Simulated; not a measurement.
In doubt: masses and optical values from hybrid runs of this build are listed as unsure (in some of the runs), which bears on the screening that GW takes from such a start.

Consider Bi2Te3 (Tellurobismuthite).

```cif
data_structure
_symmetry_space_group_name_H-M 'P 1'
_symmetry_Int_Tables_number 1
_cell_length_a 10.4763
_cell_length_b 10.4763
_cell_length_c 10.4763
_cell_angle_alpha 24.166
_cell_angle_beta 24.166
_cell_angle_gamma 24.166
_cell_volume 169.36
loop_
_atom_site_label
_atom_site_type_symbol
_atom_site_fract_x
_atom_site_fract_y
_atom_site_fract_z
_atom_site_occupancy
Bi1 Bi 0.40000 0.40000 0.40000 1
Bi2 Bi 0.60000 0.60000 0.60000 1
Te3 Te 0.00000 0.00000 0.00000 1
Te4 Te 0.20950 0.20950 0.20950 1
Te5 Te 0.79050 0.79050 0.79050 1
```

The cell and positions come from the Crystallography Open Database and are kept as given unless a step says otherwise. Spin-orbit coupling is left out unless a run names it. PAW set soft_2, made with PBE.

Gaps computed with an electronic-structure code without a self-energy: HSE06 0.64 eV, r2SCAN 0.52 eV and PBE0 1.16 eV.

What gap should G0W0 on HSE06 give (4×4×4 mesh, 1087 empty bands, screening to 200 eV, default PAW files)?

About 0.66 eV: on its mesh the run moves the gap from 0.64 eV by +0.02 eV. Among the scalar-relativistic levels given, HSE06 is nearest (−0.02 eV). Bands and cutoff are finite, so the gap is not at the basis limit. The miss can reach some tenths of an eV and take either sign; the mesh is an error of its own. Where an edge is built on 6p states of lead, bismuth or thallium, scalar-relativistic gaps usually stand too wide, by a few tenths to over one eV. The RPA ε∞ on this mesh reaches over 25; with a narrow direct gap a coarse mesh can overstate it, and the correction is then too small. The many-body steps are scalar-relativistic: spin-orbit coupling is not in them.

Wall times in the study that this comes from, which may hold more runs than are used here (Bi2Te3, 5 atoms), all on 1 × NVIDIA H100 80GB HBM3 (shared by up to 6 runs) with 3 threads of AMD EPYC 7R13 (Zen 3), shared host:

| run | level | k-mesh | cutoff | empty bands | screening cutoff | frequencies | wall time |
| --- | --- | --- | --- | --- | --- | --- | --- |
| SCF and bands | HSE06 | 4×4×4 | 420 eV | – | – | – | 32 s |
| SCF and bands | r2SCAN | 6×6×6 | 500 eV | – | – | – | 8.6 s |
| G0W0 | HSE06 | 4×4×4 | 420 eV | 1087 | 200 eV | contour deformation | 5.3 min |
| SCF and bands | PBE0 | 4×4×4 | 420 eV | – | – | – | 32 s |

[Paths, hosts, dates, memory and timing lines, banners, echoed tables and standing remarks are left out of the program output.]

[Logs are printed without paths, hosts, clocks, repeated set-up lines and the standing remarks that a program may print on its own settings, such as how far it seeks lower states.]

[Runs of the session that timed out or met a known fault of the program may be left out.]

[Cells called generated may have been cut or substituted from an entry of the Crystallography Open Database or the Materials Project.]

[Hosts, paths, dates, database ids (printed as entryN), source tags and the programs' standing remarks are cut or masked in the printed files.]
